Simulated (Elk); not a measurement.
# Does KFeF3 carry moments in Elk?

Aim: find out whether KFeF3 carries moments when they start parallel, and what they gain.

Program: Elk 11.2.3 (patched build). Level of theory: PBEsol; all-electron APW+lo, Dirac cores, scalar-relativistic bands. Results are calculated unless marked as measured.

## 1. The starting structure

The structure is cubic, space group Pm-3m (No. 221). The conventional cell has a = 4.120 Å, b = 4.120 Å, c = 4.120 Å, α = 90.00°, β = 90.00°, γ = 90.00°. Nearest to K lie 12 F at 2.91 Å. Nearest to Fe lie 6 F at 2.06 Å. Nearest to F lie 2 Fe at 2.06 Å and 4 K at 2.91 Å. Farther neighbours and most contacts between anions are not listed.

Structure file:

```cif
data_structure
_symmetry_space_group_name_H-M 'Pm-3m'
_symmetry_Int_Tables_number 221
_cell_length_a 4.1198
_cell_length_b 4.1198
_cell_length_c 4.1198
_cell_angle_alpha 90.000
_cell_angle_beta 90.000
_cell_angle_gamma 90.000
_cell_volume 69.92
loop_
_atom_site_label
_atom_site_type_symbol
_atom_site_symmetry_multiplicity
_atom_site_Wyckoff_symbol
_atom_site_fract_x
_atom_site_fract_y
_atom_site_fract_z
_atom_site_occupancy
K1 K 1 b 0.50000 0.50000 0.50000 1
Fe1 Fe 1 a 0.00000 0.00000 0.00000 1
F1 F 3 d 0.50000 0.00000 0.00000 1
```

## 2. Run 1 (ferro +)

Parallel moments need no larger cell; this start tests for a ferromagnetic state only.

The last three numbers of an atom's line are a seed field in its sphere. It points against the wanted moment and shrinks by the factor reducebf each loop.

The input, elk.in:

```
tasks
  0
  33
  73

xctype
  22

rgkmax
  7.0

nempty
  14

swidth
  0.002

reducebf
  0.6

epsengy
  1e-05

maxscl
  100

lmaxi
  2

spinpol
  .true.

sppath
  './'

avec
  7.78529368823 0.00000000000 0.00000000000
  0.00000000000 7.78529368823 0.00000000000
  0.00000000000 0.00000000000 7.78529368823

atoms
  3
  'K.in'
  1
  0.5000000000 0.5000000000 0.5000000000   0.000000 0.000000 0.000000
  'Fe.in'
  1
  0.0000000000 0.0000000000 0.0000000000   0.000000 0.000000 -0.600000
  'F.in'
  3
  0.5000000000 0.0000000000 0.0000000000   0.000000 0.000000 0.000000
  0.0000000000 0.5000000000 0.0000000000   0.000000 0.000000 0.000000
  0.0000000000 0.0000000000 0.5000000000   0.000000 0.000000 0.000000

ngridk
  6 6 6

plot3d
  0 0 0
  1 0 0
  0 1 0
  0 0 1
  21 21 21
```

On the command line:

```bash
> OMP_NUM_THREADS=2 elk
```

Numbers of over 12 decimals in the logs are rounded to 6 here.

The program printed:

```text
┌─────────────────────────┐
│ Elk code version 11.2.3 │
└─────────────────────────┘

All units are atomic (Hartree, Bohr, etc.)

┌─────────────────────────────────────────────────┐
│ Ground-state run starting from atomic densities │
└─────────────────────────────────────────────────┘

Lattice vectors :
   7.785293688       0.000000000       0.000000000
   0.000000000       7.785293688       0.000000000
   0.000000000       0.000000000       7.785293688

Reciprocal lattice vectors :
  0.8070582253       0.000000000       0.000000000
   0.000000000      0.8070582253       0.000000000
   0.000000000       0.000000000      0.8070582253

Unit cell volume      :    471.8728616
Brillouin zone volume :   0.5256717086

Muffin-tin inner radius fraction :   0.1000000000E-01

Nuclei treated as point charges

Species : 1 (K)
 parameters loaded from : K.in
 name : potassium
 nuclear charge    :   -19.00000000
 electronic charge :    19.00000000
 atomic mass :    71271.84090
 muffin-tin radius :    2.400000000
 number of radial points in muffin-tin :    993
 inner part over the whole radius :   0.9891652203E-02
 number on inner part of muffin-tin    :    697
 approximate nuclear radius :   0.6514746337E-04
 number of mesh points to nuclear radius :    319
 atomic positions (lattice), magnetic fields (Cartesian) :
  1 :   0.00000000  0.00000000  0.00000000    0.00000000  0.00000000  0.00000000

Species : 2 (Fe)
 parameters loaded from : Fe.in
 name : iron
 nuclear charge    :   -26.00000000
 electronic charge :    26.00000000
 atomic mass :    101799.2075
 muffin-tin radius :    2.095989188
 number of radial points in muffin-tin :    993
 inner part over the whole radius :   0.9983427369E-02
 number on inner part of muffin-tin    :    698
 approximate nuclear radius :   0.7160107270E-04
 number of mesh points to nuclear radius :    334
 atomic positions (lattice), magnetic fields (Cartesian) :
  1 :   0.50000000  0.50000000  0.50000000    0.00000000  0.00000000 -0.60000000

Species : 3 (F)
 parameters loaded from : F.in
 name : fluorine
 nuclear charge    :   -9.000000000
 electronic charge :    9.000000000
 atomic mass :    34631.97045
 muffin-tin radius :    1.746657656
 number of radial points in muffin-tin :    593
 inner part over the whole radius :   0.9869192373E-02
 number on inner part of muffin-tin    :    408
 approximate nuclear radius :   0.5278478738E-04
 number of mesh points to nuclear radius :    176
 atomic positions (lattice), magnetic fields (Cartesian) :
  1 :   0.00000000  0.50000000  0.50000000    0.00000000  0.00000000  0.00000000
  2 :   0.50000000  0.00000000  0.50000000    0.00000000  0.00000000  0.00000000
  3 :   0.50000000  0.50000000  0.00000000    0.00000000  0.00000000  0.00000000

Total number of atoms per unit cell :    5
Total muffin-tin volume :    163.4391198
 ratio of muffin-tin to unit cell volume :   0.3463626182

Spin treatment :
 spin-polarised
 global magnetic field (Cartesian) :    0.000000000       0.000000000       0.000000000
 collinear magnetisation in z-direction

Number of Bravais lattice symmetries :   48
Number of crystal symmetries         :   48
Crystal has inversion symmetry
Real symmetric eigensolver will be used

k-point grid :      6     6     6
k-point offset :    0.000000000       0.000000000       0.000000000
k-point set is reduced with full crystal symmetry group
Total number of k-points :       20

Muffin-tin radius times maximum |G+k| :    7.000000000
 using average radius
Maximum |G+k| for APW functions       :    3.594919479
Maximum (1/2)|G+k|²                   :    6.461723028
Maximum |G| for potential and density :    12.00000000
Constant for pseudocharge density :    7
 order of it for each species :   14  14  14
 order of it for pair densities of each species (exact exchange by exxq0 0: 14) :   14  11   7
Radial integration step length :    1

G-vector grid sizes :     30    30    30
Number of G-vectors :    13805

Maximum angular momentum used for
 APW functions            :    8
 outer part of muffin-tin :    6
 inner part of muffin-tin :    2

Total nuclear charge    :   -72.00000000
Total core charge       :    26.00000000
Total valence charge    :    46.00000000
Total excess charge     :    0.000000000
Total electronic charge :    72.00000000

Effective Wigner radius, rₛ :    1.160917341

Number of empty states         :     70
Total number of valence states :    188
Total number of core states    :     26

Third-order local-orbitals added for an l without core states : T
Total number of local-orbitals :     64

Exchange-correlation functional :     22     0     0
 PBEsol, Phys. Rev. Lett. 100, 136406 (2008)
 gradient requirement :    1
 generalised gradient approximation (GGA)

Smearing type :    3
 Fermi-Dirac
Smearing width :   0.2000000000E-02
Effective electronic temperature (K) :    631.5500496

Mixing type :    3
 Broyden mixing, J. Phys. A: Math. Gen. 17, L317 (1984)

Kohn-Sham potential initialised from atomic data

┌──────────────────────────────┐
│ Self-consistent loop started │
└──────────────────────────────┘

┌─────────────────┐
│ Loop number : 1 │
└─────────────────┘

Energies :
 Fermi                       :     0.26842612142453E-01
 sum of occupied eigenvalues :     -1245.2500341366
 electron kinetic            :      2195.7145061832
 core electron kinetic       :      1941.1645926414
 Coulomb                     :     -4249.9067066811
 Coulomb potential           :     -3275.4967417460
 nuclear-nuclear             :     -349.34553676043
 electron-nuclear            :     -4535.7914655500
 Hartree                     :      635.23029562939
 Madelung                    :     -2612.1583358081
 xc potential                :     -165.27139432608
 xc effective B-field        :    -0.272174
 external B-field            :      0.000000
 exchange                    :     -114.90185679027
 correlation                 :     -3.326884
 electron entropic           :    -0.16924298223315E-02
 total energy                :     -2172.4226333711
 (external B-field energy excluded from total)

Density of states at Fermi energy :    128.8396629
 (states/Hartree/unit cell)

Estimated indirect band gap :   0.3608473623E-02
 from k-point 13 to k-point 3
Estimated direct band gap   :   0.6589598445E-02
 at k-point 12

Charges :
 core                        :    26.00000000
 valence                     :    46.00000000
 interstitial                :    4.256794584
 muffin-tins (core leakage)
  species : 1 (K)
   atom 1                    :    17.52053719     ( -0.9979584625E-07)
  species : 2 (Fe)
   atom 1                    :    23.99275366     ( -0.2180356056E-06)
  species : 3 (F)
[...]
species : 2 (Fe)
   atom 1                    :    3.618851125
  species : 3 (F)
   atom 1                    :   0.7531298824E-01
   atom 2                    :   0.7531298824E-01
   atom 3                    :   0.7531298824E-01
 total in muffin-tins        :    3.844990237
 total moment                :    3.999975818

┌─────────────────┐
│ Loop number : 2 │
└─────────────────┘

Energies :
 Fermi                       :     0.27973162406887E-01
 sum of occupied eigenvalues :     -1245.1487324307
 electron kinetic            :      2192.5893041720
 core electron kinetic       :      1940.0414232752
 Coulomb                     :     -4249.8371039094
 Coulomb potential           :     -3275.4772245556
 nuclear-nuclear             :     -349.34553676043
 electron-nuclear            :     -4535.6704179557
 Hartree                     :      635.17885080676
 Madelung                    :     -2612.0984916316
 xc potential                :     -162.08753883874
 xc effective B-field        :    -0.271992
 external B-field            :      0.000000
 exchange                    :     -114.89049702311
 correlation                 :     -3.326877
 electron entropic           :    -0.16858943475546E-02
 total energy                :     -2175.4668597370
 (external B-field energy excluded from total)

Density of states at Fermi energy :    128.3090454
 (states/Hartree/unit cell)

Estimated indirect band gap :   0.3630134353E-02
 from k-point 13 to k-point 3
Estimated direct band gap   :   0.6620382236E-02
 at k-point 12

Charges :
 core                        :    26.00000000
 valence                     :    46.00000000
 interstitial                :    4.265706431
 muffin-tins (core leakage)
  species : 1 (K)
   atom 1                    :    17.52185377     ( -0.9983029337E-07)
  species : 2 (Fe)
   atom 1                    :    23.99579817     ( -0.2180353942E-06)
  species : 3 (F)
   atom 1                    :    8.738880546     ( -0.2837788733E-06)
   atom 2                    :    8.738880546     ( -0.2837788733E-06)
   atom 3                    :    8.738880546     ( -0.2837788733E-06)
 total in muffin-tins        :    67.73429357
 total calculated charge     :    71.99965324
 total charge                :    72.00000000
 error                       :   0.3467648595E-03

Moments :
 interstitial                :   0.1546753460
 muffin-tins
  species : 1 (K)
   atom 1                    :   0.1898170832E-03
  species : 2 (Fe)
   atom 1                    :    3.617818698
  species : 3 (F)
   atom 1                    :   0.7576395493E-01
   atom 2                    :   0.7576395493E-01
   atom 3                    :   0.7576395493E-01
 total in muffin-tins        :    3.845300380
 total moment                :    3.999975726

RMS change in Kohn-Sham potential (target) :    2.660897024     (  0.1000000000E-05)
Absolute change in total energy (target)   :    3.044226366     (  0.1000000000E-04)

[... loops 3 to 16 left out ...]

┌──────────────────┐
│ Loop number : 17 │
└──────────────────┘

Energies :
 Fermi                       :     0.160934
 sum of occupied eigenvalues :     -1236.4191689155
 electron kinetic            :      2192.5501511810
 core electron kinetic       :      1941.2344734353
 Coulomb                     :     -4246.7279903421
 Coulomb potential           :     -3275.0846230137
 nuclear-nuclear             :     -349.34553676043
 electron-nuclear            :     -4529.7547509288
 Hartree                     :      632.37229734718
 Madelung                    :     -2609.1856788352
 xc potential                :     -153.61779929897
 xc effective B-field        :    -0.266895
 external B-field            :      0.000000
 exchange                    :     -114.41951559413
 correlation                 :     -3.326129
 electron entropic           :    -0.14600014474678E-02
 total energy                :     -2171.9249434965
 (external B-field energy excluded from total)

Density of states at Fermi energy :    110.4129734
 (states/Hartree/unit cell)

Estimated indirect band gap :   0.4491416663E-02
 from k-point 13 to k-point 3
Estimated direct band gap   :   0.7809900254E-02
 at k-point 12

Charges :
 core                        :    26.00000000
 valence                     :    46.00000000
 interstitial                :    4.630301139
 muffin-tins (core leakage)
  species : 1 (K)
   atom 1                    :    17.59197807     ( -0.1004195287E-06)
  species : 2 (Fe)
   atom 1                    :    24.07875535     ( -0.2180354173E-06)
  species : 3 (F)
   atom 1                    :    8.566321813     ( -0.2837562358E-06)
   atom 2                    :    8.566321813     ( -0.2837562358E-06)
   atom 3                    :    8.566321813     ( -0.2837562358E-06)
 total in muffin-tins        :    67.36969886
 total calculated charge     :    71.99967349
 total charge                :    72.00000000
 error                       :   0.3265118529E-03

Moments :
 interstitial                :   0.1337790404
 muffin-tins
  species : 1 (K)
   atom 1                    :  -0.1157111867E-02
  species : 2 (Fe)
   atom 1                    :    3.595319208
  species : 3 (F)
   atom 1                    :   0.9067966449E-01
   atom 2                    :   0.9067966449E-01
   atom 3                    :   0.9067966449E-01
 total in muffin-tins        :    3.866201090
 total moment                :    3.999980130

RMS change in Kohn-Sham potential (target) :   0.1502925967E-06 (  0.1000000000E-05)
Absolute change in total energy (target)   :   0.3214863227E-05 (  0.1000000000E-04)

Convergence targets achieved

┌──────────────────┐
│ Loop number : 18 │
└──────────────────┘

Energies :
 Fermi                       :     0.160934
 sum of occupied eigenvalues :     -1236.4191676630
 electron kinetic            :      2192.5501494550
 core electron kinetic       :      1941.2344731683
 Coulomb                     :     -4246.7279900139
 Coulomb potential           :     -3275.0846224432
 nuclear-nuclear             :     -349.34553676043
 electron-nuclear            :     -4529.7547508604
 Hartree                     :      632.37229760696
 Madelung                    :     -2609.1856787923
 xc potential                :     -153.61779901761
 xc effective B-field        :    -0.266895
 external B-field            :      0.000000
 exchange                    :     -114.41951546496
 correlation                 :     -3.326129
 electron entropic           :    -0.14600018378533E-02
 total energy                :     -2171.9249447734
 (external B-field energy excluded from total)

Density of states at Fermi energy :    110.4130020
 (states/Hartree/unit cell)

Estimated indirect band gap :   0.4491409341E-02
 from k-point 13 to k-point 3
Estimated direct band gap   :   0.7809903477E-02
 at k-point 12

Charges :
 core                        :    26.00000000
 valence                     :    46.00000000
 interstitial                :    4.630301136
 muffin-tins (core leakage)
  species : 1 (K)
   atom 1                    :    17.59197807     ( -0.1004211914E-06)
  species : 2 (Fe)
   atom 1                    :    24.07875549     ( -0.2180356198E-06)
  species : 3 (F)
   atom 1                    :    8.566321770     ( -0.2837563096E-06)
   atom 2                    :    8.566321770     ( -0.2837563096E-06)
   atom 3                    :    8.566321770     ( -0.2837563096E-06)
 total in muffin-tins        :    67.36969886
 total calculated charge     :    71.99967349
 total charge                :    72.00000000
 error                       :   0.3265118382E-03

Moments :
 interstitial                :   0.1337795394
 muffin-tins
  species : 1 (K)
   atom 1                    :  -0.1157110624E-02
  species : 2 (Fe)
   atom 1                    :    3.595318409
  species : 3 (F)
   atom 1                    :   0.9067976398E-01
   atom 2                    :   0.9067976398E-01
   atom 3                    :   0.9067976398E-01
 total in muffin-tins        :    3.866200591
 total moment                :    3.999980130

┌──────────────────────────────┐
│ Self-consistent loop stopped │
└──────────────────────────────┘

Wrote STATE.OUT
```

It took 3.1 min on 2 threads of Arm Neoverse V1, shared host; peak memory 0.23 GiB; 6.1 min of CPU time.

Spin moment in the muffin-tin sphere by atom:

```
atom  spin moment in the muffin-tin sphere (μB)
  K1                                       0.00
 Fe2                                       3.60
  F3                                       0.09
  F4                                       0.09
  F5                                       0.09
```

This step gave:

* density of states at the Fermi level: 4.058 states/eV/cell
* moment between the spheres: 0.1338 μB
* magnetization: 4.000 μB
* final state: ferromagnetic

After 18 cycles the largest moment stands at 3.60 μB.

(Continued in part 2 of 2.)

[Logs and program files are shortened in this print: banners, set-up blocks, solver, clock and traceback lines can be left out without a mark of their own.]

[Logs are printed without paths, hosts, clocks, repeated set-up lines and the standing remarks that a program may print on its own settings, such as how far it seeks lower states.]

[Hosts, paths, dates, database ids (printed as entryN), source tags and the programs' standing remarks are cut or masked in the printed files.]

[Where a cell is said to come from a database of computed structures, the database is the Materials Project.]
